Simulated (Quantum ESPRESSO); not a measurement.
# BAs: band edges against volume, part 2 of 3

How do the gap and the masses of BAs follow its volume? The cell was relaxed beforehand at this level; its volume lies 0.2 % over that of the starting entry.

Quantum ESPRESSO 7.5; DFT PBEsol, scalar-relativistic, plane waves, GBRV ultrasoft pseudopotentials.

So far, gap (eV): step 4 (band edges, V/V0 = 1) 1.08; step 6 (cell volume -2.0 %) 1.06; step 8 (cell volume +2.0 %) 1.10.

## (9) Cell, V/V0 = 0.96

The cell differs from the one that the last finished run ended in (a 3.403 → 3.335 Å, b 3.403 → 3.335 Å, c 3.403 → 3.335 Å).

The input, scf.in:

```
&control
   calculation = 'scf'
   prefix = 'x'
   outdir = './tmp'
   pseudo_dir = './pseudo'
   tprnfor = .true.
   tstress = .true.
/
&system
   ibrav = 0
   nat = 2
   ntyp = 2
   ecutwfc = 40.0
   ecutrho = 240.0
   occupations = 'smearing'
   smearing = 'gaussian'
   degauss = 0.001
/
&electrons
   conv_thr = 1.0d-10
   mixing_beta = 0.7
   electron_maxstep = 100
/
ATOMIC_SPECIES
 B      10.8100  B.upf
 As     74.9216  As.upf
CELL_PARAMETERS angstrom
     0.000000000    2.357946511    2.357946511
     2.357946511    0.000000000    2.357946511
     2.357946511    2.357946511    0.000000000
ATOMIC_POSITIONS crystal
 B      0.000000000   0.000000000   0.000000000
 As     0.750000000   0.750000000   0.750000000
K_POINTS automatic
 8 8 8 0 0 0
```

Command:

```sh
OMP_NUM_THREADS=1 mpirun -n 3 pw.x -nk 3 -in scf.in > scf.out
```

What it wrote:

```text
[banner, memory and clock lines left out]
Program PWSCF v.7.5

     Message from routine setup:
     using ibrav=0 with symmetry is DISCOURAGED, use correct ibrav instead

     G-vector sticks info

     bravais-lattice index     =            0
     lattice parameter (alat)  =       6.3016  a.u.
     unit-cell volume          =     176.9410 (a.u.)^3
     number of atoms/cell      =            2
     number of atomic types    =            2
[...]
Total force =     0.000000     Total SCF correction =     0.000000

     Computing stress (Cartesian axis) and pressure

          total   stress  (Ry/bohr**3)                   (kbar)     P=       62.61
   0.00042561   0.00000000   0.00000000           62.61        0.00        0.00
   0.00000000   0.00042561   0.00000000            0.00       62.61        0.00
   0.00000000   0.00000000   0.00042561            0.00        0.00       62.61

     XML data file, charge density, pseudopotentials, collected wavefunctions
[key lines of the parts left out:]
!    total energy              =     -46.34114590 Ry
the Fermi energy is     9.6982 ev
convergence has been achieved in   8 iterations
```

Run time: 2.6 s. Hardware: 3 MPI ranks of Intel Xeon at 2.80GHz (Skylake/Cascade Lake), shared host; peak memory 0.17 GiB; 7.2 s of CPU time.

The pressure is 6.26 GPa.

The run ends at a pressure of 6.26 GPa.

## (10) Band edges, V/V0 = 0.96

The input, bands.in:

```
&control
  verbosity = 'high'
   calculation = 'bands'
   prefix = 'x'
   outdir = './tmp'
   pseudo_dir = './pseudo'
/
&system
  nbnd = 12
   ibrav = 0
   nat = 2
   ntyp = 2
   ecutwfc = 40.0
   ecutrho = 240.0
   occupations = 'smearing'
   smearing = 'gaussian'
   degauss = 0.001
/
&electrons
  diago_full_acc = .true.
  diago_thr_init = 1.0d-9
   conv_thr = 1.0d-10
   mixing_beta = 0.7
   electron_maxstep = 100
/
ATOMIC_SPECIES
 B      10.8100  B.upf
 As     74.9216  As.upf
CELL_PARAMETERS angstrom
     0.000000000    2.357946511    2.357946511
     2.357946511    0.000000000    2.357946511
     2.357946511    2.357946511    0.000000000
ATOMIC_POSITIONS crystal
 B      0.000000000   0.000000000   0.000000000
 As     0.750000000   0.750000000   0.750000000
K_POINTS crystal
 106
   0.000000000  0.403948736  0.403948736 1
   0.000000000  0.418959890  0.418959890 1
   0.015011154  0.403948736  0.418959890 1
   0.015011154  0.418959890  0.403948736 1
   0.010614489  0.414563225  0.425177713 1
  -0.010614489  0.414563225  0.403948736 1
   0.010614489  0.425177713  0.414563225 1
  -0.010614489  0.403948736  0.414563225 1
      [... 98 more points cut here ...]
```

Command:

```sh
OMP_NUM_THREADS=1 mpirun -n 3 pw.x -nk 3 -in bands.in > bands.out
```

What it wrote:

```text
[banner, memory and clock lines left out]
Program PWSCF v.7.5

     Atomic positions and unit cell read from directory:
     ./tmp/x.save/

     Message from routine setup:
     using ibrav=0 with symmetry is DISCOURAGED, use correct ibrav instead

     G-vector sticks info

     bravais-lattice index     =            0
     lattice parameter (alat)  =       6.3016  a.u.
     unit-cell volume          =     176.9410 (a.u.)^3
     number of atoms/cell      =            2
     number of atomic types    =            2
     number of electrons       =         8.00
[...]
21.9924  26.6550  26.8681  28.3399

          k = 0.5713 0.0212 0.0000 (   757 PWs)   bands (ev):

    -3.2517   1.5514   5.0322   5.0423  10.1616  11.1865  19.8706  19.9249
    21.8672  26.4644  26.5456  28.6031

          k = 0.5713-0.0000 0.0212 (   757 PWs)   bands (ev):

    -3.2517   1.5514   5.0322   5.0423  10.1616  11.1865  19.8706  19.9249
    21.8672  26.4644  26.5456  28.6031

     [... levels at further points cut ...]
          k = 0.0092-0.0092-0.0092 (   749 PWs)   bands (ev):

    -6.6991   9.0617   9.0875   9.0875  12.4135  12.4135  12.4161  14.3504
    18.7502  22.3008  22.3008  23.6811

     XML data file, pseudopotentials, collected wavefunctions
```

It took 7.6 s on 3 MPI ranks; peak memory 0.17 GiB.

Principal masses from central differences at 0.008 and 0.03 1/Å; none where several bands meet, where no mass tensor could be fitted or where the gap at the point is too small for a parabola; 0.04 and 0.08 1/Å away from Γ, extrapolated to zero step, since the plane-wave count jumps with k. Band extrema:

```
      band     point  k1      k2      k3  valleys in the zone  degeneracy  E - E_VBM (eV)  direct gap there (eV)  m1 (m_e)  m2 (m_e)  m3 (m_e)  DOS mass of one valley (m_e)  conductivity mass (m_e)  non-parabolicity (1/eV)
conduction  Γ-X 0.81   0  0.4039  0.4039                    6           1           1.039                  5.082     0.208     0.208      1.08                          0.36                    0.285                        -
   valence         Γ   0       0       0                    1           3               0                  3.312         -         -         -                             -                        -                        -
```

The gap is 1.039 eV, -42 meV against the first member of the series.

## (11) Cell, V/V0 = 1.04

The cell differs from the one that the last finished run ended in (a 3.335 → 3.425 Å, b 3.335 → 3.425 Å, c 3.335 → 3.425 Å).

Edit scf.in of step 9 so:

```diff
@@ -27,5 +27,5 @@
 CELL_PARAMETERS angstrom
-     0.000000000    2.357946511    2.357946511
-     2.357946511    0.000000000    2.357946511
-     2.357946511    2.357946511    0.000000000
+     0.000000000    2.421705442    2.421705442
+     2.421705442    0.000000000    2.421705442
+     2.421705442    2.421705442    0.000000000
 ATOMIC_POSITIONS crystal
```

Command:

```sh
OMP_NUM_THREADS=1 mpirun -n 3 pw.x -nk 3 -in scf.in > scf.out
```

What it wrote:

```text
[banner, memory and clock lines left out]
Program PWSCF v.7.5

     Message from routine setup:
     using ibrav=0 with symmetry is DISCOURAGED, use correct ibrav instead

     G-vector sticks info

     bravais-lattice index     =            0
     lattice parameter (alat)  =       6.4720  a.u.
     unit-cell volume          =     191.6861 (a.u.)^3
     number of atoms/cell      =            2
     number of atomic types    =            2
[...]
Total force =     0.000000     Total SCF correction =     0.000000

     Computing stress (Cartesian axis) and pressure

          total   stress  (Ry/bohr**3)                   (kbar)     P=      -50.99
  -0.00034664  -0.00000000  -0.00000000          -50.99       -0.00       -0.00
   0.00000000  -0.00034664   0.00000000            0.00      -50.99        0.00
  -0.00000000   0.00000000  -0.00034664           -0.00        0.00      -50.99

     XML data file, charge density, pseudopotentials, collected wavefunctions
[key lines of the parts left out:]
!    total energy              =     -46.34139819 Ry
the Fermi energy is     8.4541 ev
convergence has been achieved in   8 iterations
```

It took 3.9 s on 3 MPI ranks; peak memory 0.17 GiB; 11 s of CPU time.

The pressure is -5.10 GPa.

The run ends at a pressure of -5.10 GPa.

## (12) Band edges, V/V0 = 1.04

The input, bands.in:

```
&control
  verbosity = 'high'
   calculation = 'bands'
   prefix = 'x'
   outdir = './tmp'
   pseudo_dir = './pseudo'
/
&system
  nbnd = 12
   ibrav = 0
   nat = 2
   ntyp = 2
   ecutwfc = 40.0
   ecutrho = 240.0
   occupations = 'smearing'
   smearing = 'gaussian'
   degauss = 0.001
/
&electrons
  diago_full_acc = .true.
  diago_thr_init = 1.0d-9
   conv_thr = 1.0d-10
   mixing_beta = 0.7
   electron_maxstep = 100
/
ATOMIC_SPECIES
 B      10.8100  B.upf
 As     74.9216  As.upf
CELL_PARAMETERS angstrom
     0.000000000    2.421705442    2.421705442
     2.421705442    0.000000000    2.421705442
     2.421705442    2.421705442    0.000000000
ATOMIC_POSITIONS crystal
 B      0.000000000   0.000000000   0.000000000
 As     0.750000000   0.750000000   0.750000000
K_POINTS crystal
 106
   0.000000000  0.400544130  0.400544130 1
   0.000000000  0.415961186  0.415961186 1
   0.015417056  0.400544130  0.415961186 1
   0.015417056  0.415961186  0.400544130 1
   0.010901505  0.411445635  0.422347140 1
  -0.010901505  0.411445635  0.400544130 1
   0.010901505  0.422347140  0.411445635 1
  -0.010901505  0.400544130  0.411445635 1
      [... 98 more points cut here ...]
```

Command:

```sh
OMP_NUM_THREADS=1 mpirun -n 3 pw.x -nk 3 -in bands.in > bands.out
```

What it wrote:

```text
[banner, memory and clock lines left out]
Program PWSCF v.7.5

     Atomic positions and unit cell read from directory:
     ./tmp/x.save/

     Message from routine setup:
     using ibrav=0 with symmetry is DISCOURAGED, use correct ibrav instead

     G-vector sticks info

     bravais-lattice index     =            0
     lattice parameter (alat)  =       6.4720  a.u.
     unit-cell volume          =     191.6861 (a.u.)^3
     number of atoms/cell      =            2
     number of atomic types    =            2
     number of electrons       =         8.00
[...]
20.1254  24.3124  25.1321  26.4820

          k = 0.5665 0.0218-0.0000 (   808 PWs)   bands (ev):

    -3.9307   0.8310   4.2860   4.2967   9.1629  10.2069  18.0556  18.1085
    19.9916  24.1497  24.8172  26.7326

          k = 0.5665 0.0000 0.0218 (   808 PWs)   bands (ev):

    -3.9307   0.8310   4.2860   4.2967   9.1629  10.2069  18.0556  18.1085
    19.9916  24.1497  24.8172  26.7326

     [... levels at further points cut ...]
          k = 0.0094-0.0094-0.0094 (   869 PWs)   bands (ev):

    -7.0473   7.9811   8.0085   8.0085  11.2307  11.2307  11.2310  12.2432
    17.2637  20.8739  20.8739  22.2557

     XML data file, pseudopotentials, collected wavefunctions
```

Run time: 13 s. Hardware: 3 MPI ranks; peak memory 0.17 GiB; 39 s of CPU time.

Principal masses from central differences at 0.008 and 0.03 1/Å; none where several bands meet, where no mass tensor could be fitted or where the gap at the point is too small for a parabola; 0.04 and 0.08 1/Å away from Γ, extrapolated to zero step, since the plane-wave count jumps with k. Band extrema:

```
      band     point  k1      k2      k3  valleys in the zone  degeneracy  E - E_VBM (eV)  direct gap there (eV)  m1 (m_e)  m2 (m_e)  m3 (m_e)  DOS mass of one valley (m_e)  conductivity mass (m_e)  non-parabolicity (1/eV)
conduction  Γ-X 0.80   0  0.4005  0.4005                    6           1            1.12                   4.83     0.212     0.212      1.08                         0.365                     0.29                        -
   valence         Γ   0       0       0                    1           3               0                  3.208         -         -         -                             -                        -                        -
```

The gap is 1.120 eV, +39 meV against the first member of the series.

## (13) Cell, V/V0 = 0.94

The cell differs from the one that the last finished run ended in (a 3.425 → 3.311 Å, b 3.425 → 3.311 Å, c 3.425 → 3.311 Å).

Edit scf.in of step 11 so:

```diff
@@ -27,5 +27,5 @@
 CELL_PARAMETERS angstrom
-     0.000000000    2.421705442    2.421705442
-     2.421705442    0.000000000    2.421705442
-     2.421705442    2.421705442    0.000000000
+     0.000000000    2.341456835    2.341456835
+     2.341456835    0.000000000    2.341456835
+     2.341456835    2.341456835    0.000000000
 ATOMIC_POSITIONS crystal
```

Command:

```sh
OMP_NUM_THREADS=1 mpirun -n 3 pw.x -nk 3 -in scf.in > scf.out
```

What it wrote:

```text
[banner, memory and clock lines left out]
Program PWSCF v.7.5

     Message from routine setup:
     using ibrav=0 with symmetry is DISCOURAGED, use correct ibrav instead

     G-vector sticks info

     bravais-lattice index     =            0
     lattice parameter (alat)  =       6.2575  a.u.
     unit-cell volume          =     173.2547 (a.u.)^3
     number of atoms/cell      =            2
     number of atomic types    =            2
[...]
Total force =     0.000000     Total SCF correction =     0.000000

     Computing stress (Cartesian axis) and pressure

          total   stress  (Ry/bohr**3)                   (kbar)     P=       99.07
   0.00067348  -0.00000000  -0.00000000           99.07       -0.00       -0.00
  -0.00000000   0.00067348  -0.00000000           -0.00       99.07       -0.00
  -0.00000000  -0.00000000   0.00067348           -0.00       -0.00       99.07

     XML data file, charge density, pseudopotentials, collected wavefunctions
[key lines of the parts left out:]
!    total energy              =     -46.33911197 Ry
the Fermi energy is    10.0382 ev
convergence has been achieved in   8 iterations
```

The job ended after 2.8 s (3 MPI ranks; peak memory 0.17 GiB; 7.6 s of CPU time).

The pressure is 9.91 GPa.

The run ends at a pressure of 9.91 GPa.

## (14) Band edges, V/V0 = 0.94

The input, bands.in:

```
&control
  verbosity = 'high'
   calculation = 'bands'
   prefix = 'x'
   outdir = './tmp'
   pseudo_dir = './pseudo'
/
&system
  nbnd = 12
   ibrav = 0
   nat = 2
   ntyp = 2
   ecutwfc = 40.0
   ecutrho = 240.0
   occupations = 'smearing'
   smearing = 'gaussian'
   degauss = 0.001
/
&electrons
  diago_full_acc = .true.
  diago_thr_init = 1.0d-9
   conv_thr = 1.0d-10
   mixing_beta = 0.7
   electron_maxstep = 100
/
ATOMIC_SPECIES
 B      10.8100  B.upf
 As     74.9216  As.upf
CELL_PARAMETERS angstrom
     0.000000000    2.341456835    2.341456835
     2.341456835    0.000000000    2.341456835
     2.341456835    2.341456835    0.000000000
ATOMIC_POSITIONS crystal
 B      0.000000000   0.000000000   0.000000000
 As     0.750000000   0.750000000   0.750000000
K_POINTS crystal
 106
   0.000000000  0.404982540  0.404982540 1
   0.000000000  0.419888717  0.419888717 1
   0.014906177  0.404982540  0.419888717 1
   0.014906177  0.419888717  0.404982540 1
   0.010540259  0.415522799  0.426063058 1
  -0.010540259  0.415522799  0.404982540 1
   0.010540259  0.426063058  0.415522799 1
  -0.010540259  0.404982540  0.415522799 1
      [... 98 more points cut here ...]
```

Command:

```sh
OMP_NUM_THREADS=1 mpirun -n 3 pw.x -nk 3 -in bands.in > bands.out
```

What it wrote:

```text
[banner, memory and clock lines left out]
Program PWSCF v.7.5

     Atomic positions and unit cell read from directory:
     ./tmp/x.save/

     Message from routine setup:
     using ibrav=0 with symmetry is DISCOURAGED, use correct ibrav instead

     G-vector sticks info

     bravais-lattice index     =            0
     lattice parameter (alat)  =       6.2575  a.u.
     unit-cell volume          =     173.2547 (a.u.)^3
     number of atoms/cell      =            2
     number of atomic types    =            2
     number of electrons       =         8.00
[...]
22.5057  27.3048  27.3463  28.8469

          k = 0.5727 0.0211-0.0000 (   749 PWs)   bands (ev):

    -3.0641   1.7460   5.2370   5.2469  10.4358  11.4515  20.3701  20.4247
    22.3826  27.0183  27.1106  29.1129

          k = 0.5727-0.0000 0.0211 (   749 PWs)   bands (ev):

    -3.0641   1.7460   5.2370   5.2469  10.4358  11.4515  20.3701  20.4247
    22.3826  27.0183  27.1106  29.1129

     [... levels at further points cut ...]
          k = 0.0091-0.0091-0.0091 (   725 PWs)   bands (ev):

    -6.6036   9.3583   9.3839   9.3839  12.7392  12.7392  12.7422  14.9264
    19.1608  22.6919  22.6919  24.0706

     XML data file, pseudopotentials, collected wavefunctions
```

Run time: 9.3 s. Hardware: 3 MPI ranks; peak memory 0.17 GiB; 27 s of CPU time.

Principal masses from central differences at 0.008 and 0.03 1/Å; none where several bands meet, where no mass tensor could be fitted or where the gap at the point is too small for a parabola; 0.04 and 0.08 1/Å away from Γ, extrapolated to zero step, since the plane-wave count jumps with k. Band extrema:

```
      band     point  k1     k2     k3  valleys in the zone  degeneracy  E - E_VBM (eV)  direct gap there (eV)  m1 (m_e)  m2 (m_e)  m3 (m_e)  DOS mass of one valley (m_e)  conductivity mass (m_e)  non-parabolicity (1/eV)
conduction  Γ-X 0.81   0  0.405  0.405                    6           1           1.016                  5.151     0.207     0.207      1.08                         0.359                    0.283                        -
   valence         Γ   0      0      0                    1           3               0                  3.341         -         -         -                             -                        -                        -
```

The gap is 1.016 eV, -65 meV against the first member of the series.

## (15) Cell, V/V0 = 1.06

The cell differs from the one that the last finished run ended in (a 3.311 → 3.447 Å, b 3.311 → 3.447 Å, c 3.311 → 3.447 Å).

Edit scf.in of step 13 so:

```diff
@@ -27,5 +27,5 @@
 CELL_PARAMETERS angstrom
-     0.000000000    2.341456835    2.341456835
-     2.341456835    0.000000000    2.341456835
-     2.341456835    2.341456835    0.000000000
+     0.000000000    2.437130734    2.437130734
+     2.437130734    0.000000000    2.437130734
+     2.437130734    2.437130734    0.000000000
 ATOMIC_POSITIONS crystal
```

Command:

```sh
OMP_NUM_THREADS=1 mpirun -n 3 pw.x -nk 3 -in scf.in > scf.out
```

What it wrote:

```text
[banner, memory and clock lines left out]
Program PWSCF v.7.5

     Message from routine setup:
     using ibrav=0 with symmetry is DISCOURAGED, use correct ibrav instead

     G-vector sticks info

     bravais-lattice index     =            0
     lattice parameter (alat)  =       6.5132  a.u.
     unit-cell volume          =     195.3723 (a.u.)^3
     number of atoms/cell      =            2
     number of atomic types    =            2
[...]
Total force =     0.000000     Total SCF correction =     0.000000

     Computing stress (Cartesian axis) and pressure

          total   stress  (Ry/bohr**3)                   (kbar)     P=      -72.83
  -0.00049508  -0.00000000  -0.00000000          -72.83       -0.00       -0.00
  -0.00000000  -0.00049508  -0.00000000           -0.00      -72.83       -0.00
  -0.00000000  -0.00000000  -0.00049508           -0.00       -0.00      -72.83

     XML data file, charge density, pseudopotentials, collected wavefunctions
[key lines of the parts left out:]
!    total energy              =     -46.33985268 Ry
the Fermi energy is     8.1691 ev
convergence has been achieved in   8 iterations
```

It took 4.2 s on 3 MPI ranks; peak memory 0.17 GiB.

The pressure is -7.28 GPa.

The run ends at a pressure of -7.28 GPa.

(Continued in part 3 of 3.)

[Launcher and loader lines and one remark on files are left out of these logs.]

[Logs are printed without paths, hosts, clocks, repeated set-up lines and the standing remarks that a program may print on its own settings, such as how far it seeks lower states.]

[Hosts, paths, dates, database ids (printed as entryN), source tags and the programs' standing remarks are cut or masked in the printed files.]
